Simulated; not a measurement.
# HfPbO3 (Pm-3m): a soft mode frozen in, part 2 of 3

Aim: this structure of HfPbO3 (Pm-3m) is to be tested for unstable modes, and one is followed downhill.

DFT PBEsol, scalar-relativistic, plane waves, PAW; PAW set soft_1.

So far. Step 4 (The mode frozen in, largest atomic shift 0.32 Å): The run ends at a pressure of 0.30 GPa, with forces up to 0.75 eV/Å.

**5. Energy along the mode, all amplitudes (two of the runs are shown above)**

An imaginary frequency means negative curvature, so the energy should fall and then rise again as anharmonic terms take over.

This step gave:

```
depth at the lowest point sampled  : 15.99 meV/atom
largest atomic shift at that point : 0.32 Å
```

Energy from the parent against largest atomic shift:

```
largest atomic shift (Å)  energy from the parent (meV/atom)
                   0.000                                  0
                   0.040                             -0.472
                   0.080                              -1.84
                   0.140                              -5.25
                   0.220                              -11.0
                   0.320                              -16.0
                   0.450                              -8.24
                   0.600                               40.8
```

Displacement at unit largest shift by atom:

```
atom  x (Å)  y (Å)  z (Å)  size
 Hf1   0.00   0.13   0.00  0.13
 Pb2   0.00  -0.30   0.00  0.30
  O3   0.00   1.00   0.00  1.00
  O4   0.00   0.45   0.00  0.45
  O5   0.00   1.00   0.00  1.00
```

The lowest of the steps tried is at 0.32 Å, 16.0 meV/atom below the parent; the bottom of the well need not coincide with a step.

**6. Relaxing from the distorted cell**

Starting from the lowest point found, all atoms and the cell are let go, so that strain and other modes of the same symmetry can join in.

input.yaml reads:

```yaml
crystal:
  lattice:
    - [4.1192472419, 0.0, 0.0]
    - [0.0, 4.1192472419, 0.0]
    - [0.0, 0.0, 4.1192472419]
  atoms:
    - { symbol: Hf, position: [0.5, 0.5101169976, 0.5] }
    - { symbol: Pb, position: [0.0, -0.0234060633, 0.0] }
    - { symbol: O, position: [0.0, 0.5776840964, 0.5] }
    - { symbol: O, position: [0.5, 0.0348933159, 0.5] }
    - { symbol: O, position: [0.5, 0.5776840964, 0.0] }
kpoints:
  mp_grid: { grid: [12, 12, 12] }
hamiltonian:
  xc: pbesol
  pseudopotentials: { kind: paw, paw: { folder: soft_1 }, xc_functional: pbe }
scf:
  occupations: { method: fixed }
output:
  forces: true
  stress: true
  eigenvalues: true
relax:
  adjacent_minimum: "off"
  f_tol: 0.002
  max_steps: 120
  cell: { stress_tol: 0.03 }
```

Launch:

```sh
$ dft run input.yaml --threads 4 --pin off --max-ram 10240MiB --backend cpu --events-out ev --progress --plain --runs-dir out
```

Numbers of over 12 decimals in the logs are rounded to 6 here.

Output:

```text
[...]
Crystal: 5 atoms, lattice volume = 69.896 Å³
Basis set: ecut = 420 eV, 1357 PW (Γ), exchange–correlation on 60×60×60 points (8 copies of the dense FFT grid, shifted against one another)
Bands: 35, of which v1, the nominal top of the filled ones, is band 29 counted from 1 (28 counted from 0)
Symmetry: 8 space group operations
[...]
k-points: 196 of 1728 (time reversal used)
[...]
SCF iter   1: F=—  HF=-29047.000768 eV  |F-HF|=—  |Δ(HF+E_count)|=         —  Δρ=9.30e-2  dr2=9.30e0  ethr=3.10e-3  ⟨swp⟩=4.4  Hψ=21640  notcnv=0  defer=566
[...]
SCF iter  11: F=-29043.550990 eV  HF=-29043.550990 eV  |F-HF|=1.15e-8  |Δ(HF+E_count)|=  4.51e-10  Δρ=5.41e-6  dr2=2.61e-8  ethr=1.72e-10  ⟨swp⟩=11.4  Hψ=35434  notcnv=0
SCF 1 converged in 11 iterations: F = -29043.550990 eV  dr2 = 2.61e-8
[...]
relax step   1: F+E_penalty+E_count = -29043.55099015 eV  Δ(F+E_penalty+E_count) = +0.000e0 eV  max|allowed force component| = 7.468e-1 eV/Å  Δτ_max = 0.0000 Å  P = +0.299 GPa  Ω = 69.896 Å³  (11 SCF iters, dr2 threshold 1.00e-7 eV, accepted)
Crystal: 5 atoms, lattice volume = 70.988 Å³
[...]
iter 1 solved again at ethr=3.44e-4 eV; its pass at ethr=3.10e-3 eV (dr2=1.99e-1 eV) is discarded
[...]
SCF iter   9: F=-29043.566830 eV  HF=-29043.566831 eV  |F-HF|=2.61e-8  |Δ(HF+E_count)|=   1.38e-7  Δρ=1.02e-5  dr2=8.51e-8  ethr=8.62e-10  ⟨swp⟩=5.7  Hψ=29894  notcnv=0
SCF 2 converged in 9 iterations: F = -29043.566830 eV  dr2 = 8.51e-8
relax step   2: F+E_penalty+E_count = -29043.56683049 eV  Δ(F+E_penalty+E_count) = -1.584e-2 eV  max|allowed force component| = 5.675e-1 eV/Å  Δτ_max = 0.1941 Å  P = +1.336 GPa  Ω = 70.988 Å³  energy of the carried Pulay correction = -2.588e-3 eV  (9 SCF iters, dr2 threshold 5.00e-7 eV, accepted)
Crystal: 5 atoms, lattice volume = 70.713 Å³
[...]
SCF iter   8: F=-29043.606775 eV  HF=-29043.606775 eV  |F-HF|=1.02e-8  |Δ(HF+E_count)|=   2.54e-8  Δρ=1.00e-5  dr2=8.68e-8  ethr=8.62e-10  ⟨swp⟩=10.7  Hψ=40116  notcnv=0
SCF 3 converged in 8 iterations: F = -29043.606775 eV  dr2 = 8.68e-8
relax step   3: F+E_penalty+E_count = -29043.60677458 eV  Δ(F+E_penalty+E_count) = -3.994e-2 eV  max|allowed force component| = 1.078e-1 eV/Å  Δτ_max = 0.0936 Å  P = -0.083 GPa  Ω = 70.713 Å³  energy of the carried Pulay correction = -1.941e-3 eV  (8 SCF iters, dr2 threshold 5.00e-7 eV, accepted)
[... from here on, the SCF cycles and remarks between the steps are left out ...]
relax step   4: F+E_penalty+E_count = -29043.60853560 eV  Δ(F+E_penalty+E_count) = -1.761e-3 eV  max|allowed force component| = 4.291e-2 eV/Å  Δτ_max = 0.0060 Å  P = -0.018 GPa  Ω = 70.707 Å³  energy of the carried Pulay correction = -1.925e-3 eV  (5 SCF iters, dr2 threshold 5.00e-7 eV, accepted)
relax step   5: F+E_penalty+E_count = -29043.60984124 eV  Δ(F+E_penalty+E_count) = -1.306e-3 eV  max|allowed force component| = 8.513e-2 eV/Å  Δτ_max = 0.0059 Å  P = +0.004 GPa  Ω = 70.694 Å³  energy of the carried Pulay correction = -1.896e-3 eV  (5 SCF iters, dr2 threshold 5.00e-7 eV, accepted)
relax step   6: F+E_penalty+E_count = -29043.61030614 eV  Δ(F+E_penalty+E_count) = -4.649e-4 eV  max|allowed force component| = 1.358e-2 eV/Å  Δτ_max = 0.0083 Å  P = +0.074 GPa  Ω = 70.693 Å³  energy of the carried Pulay correction = -1.892e-3 eV  (5 SCF iters, dr2 threshold 4.53e-7 eV, accepted)
relax step   7: F+E_penalty+E_count = -29043.61016325 eV  Δ(F+E_penalty+E_count) = +1.429e-4 eV  max|allowed force component| = 4.626e-3 eV/Å  Δτ_max = 0.0017 Å  P = -0.069 GPa  Ω = 70.755 Å³  energy of the carried Pulay correction = -2.038e-3 eV  (6 SCF iters, dr2 threshold 1.51e-8 eV, accepted)
relax step   8: F+E_penalty+E_count = -29043.61025246 eV  Δ(F+E_penalty+E_count) = -8.921e-5 eV  max|allowed force component| = 6.109e-4 eV/Å  Δτ_max = 0.0009 Å  P = +0.002 GPa  Ω = 70.722 Å³  energy of the carried Pulay correction = -1.962e-3 eV  (5 SCF iters, dr2 threshold 1.85e-8 eV, accepted)
relax step   9: F+E_penalty+E_count = -29043.61277100 eV  Δ(F+E_penalty+E_count) = -2.519e-3 eV  max|allowed force component| = 2.559e-3 eV/Å  Δτ_max = 0.0000 Å  P = +0.057 GPa  Ω = 70.722 Å³  stress off target by 1.53e-1 GPa  SCF on the basis re-selected at this cell (its energy is not comparable with the rows above)  (8 SCF iters)
relax step  10: F+E_penalty+E_count = -29043.61273407 eV  Δ(F+E_penalty+E_count) = +3.693e-5 eV  max|allowed force component| = 5.443e-4 eV/Å  Δτ_max = 0.0009 Å  P = +0.008 GPa  Ω = 70.747 Å³  energy of the carried Pulay correction = -6.154e-5 eV  (5 SCF iters, dr2 threshold 5.85e-8 eV, accepted)
[...]
SCF iter   6: F=-29043.612789 eV  HF=-29043.612789 eV  |F-HF|=0.00e0  |Δ(HF+E_count)|=  3.64e-12  Δρ=1.32e-7  dr2=5.86e-12  ethr=1.00e-12  ⟨swp⟩=12.2  Hψ=40364  notcnv=0
SCF 11 converged in 6 iterations: F = -29043.612789 eV  dr2 = 5.86e-12
relax step  11: F+E_penalty+E_count = -29043.61278857 eV  Δ(F+E_penalty+E_count) = -5.451e-5 eV  max|allowed force component| = 4.416e-4 eV/Å  Δτ_max = 0.0000 Å  P = +0.009 GPa  Ω = 70.747 Å³  stress off target by 1.76e-2 GPa  SCF on the basis re-selected at this cell (its energy is not comparable with the rows above)  (6 SCF iters)
[...]
SCF converged after 6 iterations
Free energy (F): -29043.612789 eV
[...]
Internal energy: -29043.612789 eV  (E = F + TS)
E sigma→0 (E₀):  -29043.612789 eV
Fermi energy:    10.989413 eV
[...]
--- Forces (eV/Å), atoms counted from 1 ---
  atom   1  Hf     0.00000000     0.00003520     0.00000000
  atom   2  Pb     0.00000000     0.00024371     0.00000000
  atom   3  O      0.00000000    -0.00036154     0.00000000
  atom   4  O      0.00000000     0.00044097     0.00000000
  atom   5  O     -0.00000000    -0.00036154    -0.00000000
  max |Σ_I F_I| component: 3.20e-6 eV/Å
--- Stress (GPa, compression-positive) ---
        0.004624       0.000000      -0.000000
        0.000000       0.017569      -0.000000
       -0.000000      -0.000000       0.004624
  P = ⅓ Tr σ = 0.0089 GPa (0.089 kbar)
--- Band table (eV; the first three rows and the last of 196) ---
  k-point 0: bands = [... 25 lower, 9.7038, 9.8926, 9.8926, 10.3796, 14.8186, 15.5177, 15.5177, 16.4061, ... 2 higher]
  k-point 1: bands = [... 25 lower, 9.6628, 9.8635, 9.8936, 10.4048, 14.9563, 15.4863, 15.5302, 16.4841, ... 2 higher]
  k-point 2: bands = [... 25 lower, 9.5242, 9.8468, 9.9064, 10.4078, 15.3086, 15.5180, 15.5727, 16.4713, ... 2 higher]
  k-point 195: bands = [... 25 lower, 7.2028, 10.3168, 10.7266, 10.7266, 16.8477, 17.0932, 17.0932, 18.2679, ... 2 higher]
--- Relaxed structure (9 steps of the walk, 9 accepted, 2 SCFs on fresh bases) ---
  F+E_penalty+E_count = -29043.61278857 eV   max|allowed force component| = 4.416e-4 eV/Å   (the final SCF, on the basis selected at the relaxed cell)
  cell:  # Å, volume = 70.7471 Å³
    - [4.104525, 0, 0]
    - [0, 4.199356, 0.0]
    - [0, 0.0, 4.104525]
  atoms:
    - { symbol: Hf, position: [0.5, 0.516953, 0.5] }
    - { symbol: Pb, position: [0, -0.051242, 0] }
    - { symbol: O, position: [0, 0.582995, 0.5] }
    - { symbol: O, position: [0.5, 0.045271, 0.5] }
    - { symbol: O, position: [0.5, 0.582995, 0] }
```

Elapsed: 2.8 min, on 4 threads of Arm Neoverse V1, shared host; peak memory 0.67 GiB.

Step by step:

```
step  energy less that of the first step (eV)  largest force component (eV/Å)  pressure (GPa)  volume (Å³)
   1                                   0.0000                          0.7468            0.30        69.90
   2                                  -0.0158                          0.5675            1.34        70.99
   3                                  -0.0558                          0.1078           -0.08        70.71
   4                                  -0.0575                          0.0429           -0.02        70.71
   5                                  -0.0589                          0.0851            0.00        70.69
   6                                  -0.0593                          0.0136            0.07        70.69
   7                                  -0.0592                          0.0046           -0.07        70.75
   8                                  -0.0593                          0.0006            0.00        70.72
  9*                                  -0.0618                          0.0026            0.06        70.72
  10                                  -0.0617                          0.0005            0.01        70.75
 11*                                  -0.0618                          0.0004            0.01        70.75
```

Relaxation steps marked * repeat the geometry before them on a plane-wave basis chosen anew for their cell, so energy and pressure can jump there.

The run keeps the 8 symmetry operations that it works with, so distortions that break them were not tested.

```
conventional cell, symmetrised  before  after  change
                         a (Å)   4.119  4.105  -0.4 %
                         b (Å)   4.119  4.105  -0.4 %
                         c (Å)   4.119  4.199  +1.9 %
              volume (Å³/atom)   13.98  14.15  +1.2 %
```

The atoms that moved most (Å, as changes of fractional coordinates times the final cell):

```
atom     dx      dy     dz  length
 Pb2  0.000  -0.117  0.000   0.117
  O4  0.000   0.044  0.000   0.044
 Hf1  0.000   0.029  0.000   0.029
  O3  0.000   0.022  0.000   0.022
  O5  0.000   0.022  0.000   0.022
```

Final coordinates:

```xyz
5
Lattice="4.1045 0.0000 0.0000 0.0000 4.1994 0.0000 0.0000 0.0000 4.1045" Properties=species:S:1:pos:R:3 pbc="T T T"
Hf    2.0523    2.1709    2.0523
Pb    0.0000   -0.2152    0.0000
O     0.0000    2.4482    2.0523
O     2.0523    0.1901    2.0523
O     2.0523    2.4482    0.0000
```

Numbers from this step:

```yaml
pressure: 0.008939 GPa
gap_on_the_k_mesh: 2.163 eV
volume_per_atom: 14.15 Å³
```

The distorted start has space group P4mm; the relaxation ends in P4mm.

**7. The new phase in its own primitive cell**

The relaxed structure is symmetrised, reduced to its primitive cell and relaxed tightly, as its phonons need.

input.yaml, the sections that differ from step 6:

```yaml
crystal:
  lattice:
    - [4.1045251758, 0.0, 0.0]
    - [0.0, 4.1045251758, 0.0]
    - [0.0, 0.0, 4.1993556054]
  atoms:
    - { symbol: Hf, position: [0.5, 0.5, 0.4830474126] }
    - { symbol: Pb, position: [0.0, 0.0, 0.0512418842] }
    - { symbol: O, position: [0.0, 0.5, 0.4170047493] }
    - { symbol: O, position: [0.5, 0.5, 0.9547287615] }
    - { symbol: O, position: [0.5, 0.0, 0.4170047493] }
kpoints:
  mp_grid: { grid: [8, 8, 8] }
relax:
  adjacent_minimum: "off"
  f_tol: 0.001
  max_steps: 60
  cell: { stress_tol: 0.01 }
# hamiltonian, scf, output: as in step 6
```

Output:

```text
[...]
Crystal: 5 atoms, lattice volume = 70.747 Å³
Basis set: ecut = 420 eV, 1359 PW (Γ), exchange–correlation on 60×60×60 points (8 copies of the dense FFT grid, shifted against one another)
Bands: 35, of which v1, the nominal top of the filled ones, is band 29 counted from 1 (28 counted from 0)
Symmetry: 8 space group operations
[...]
k-points: 75 of 512 (time reversal used)
[...]
--- Relaxed structure (2 steps of the walk, 2 accepted, 1 SCFs on fresh bases) ---
[...]
cell:  # Å, volume = 70.7537 Å³
    - [4.104586, 0.0, 0]
    - [0.0, 4.104586, 0.0]
    - [0, 0.0, 4.199624]
  atoms:
    - { symbol: Hf, position: [0.500000, 0.500000, 0.483034] }
    - { symbol: Pb, position: [0, 0.0, 0.051265] }
    - { symbol: O, position: [0, 0.500000, 0.417014] }
    - { symbol: O, position: [0.500000, 0.500000, 0.954701] }
    - { symbol: O, position: [0.500000, 0.0, 0.417014] }
[key lines of the parts left out:]
SCF converged after 6 iterations
Free energy (F): -29043.612777 eV
Fermi energy:    10.987912 eV
P = ⅓ Tr σ = -0.0034 GPa (-0.034 kbar)
```

Wall time 19 s (4 threads); peak memory 0.48 GiB.

Little changed from the start: no atom moved by 0.005 Å and no cell edge by 0.1 %.

This step gave:

```
pressure           : -0.003424 GPa
direct gap on mesh : 2.607 eV
```

The largest force component left is 0.95 meV/Å and the pressure is -0.003 GPa, within the tolerances set. The cell now holds 14.15 Å³/atom.

(Part 2 of 3 ends here.)

[Logs are printed without paths, hosts, clocks, repeated set-up lines and the standing remarks that a program may print on its own settings, such as how far it seeks lower states.]

[Hosts, paths, dates, database ids (printed as entryN), source tags and the programs' standing remarks are cut or masked in the printed files.]
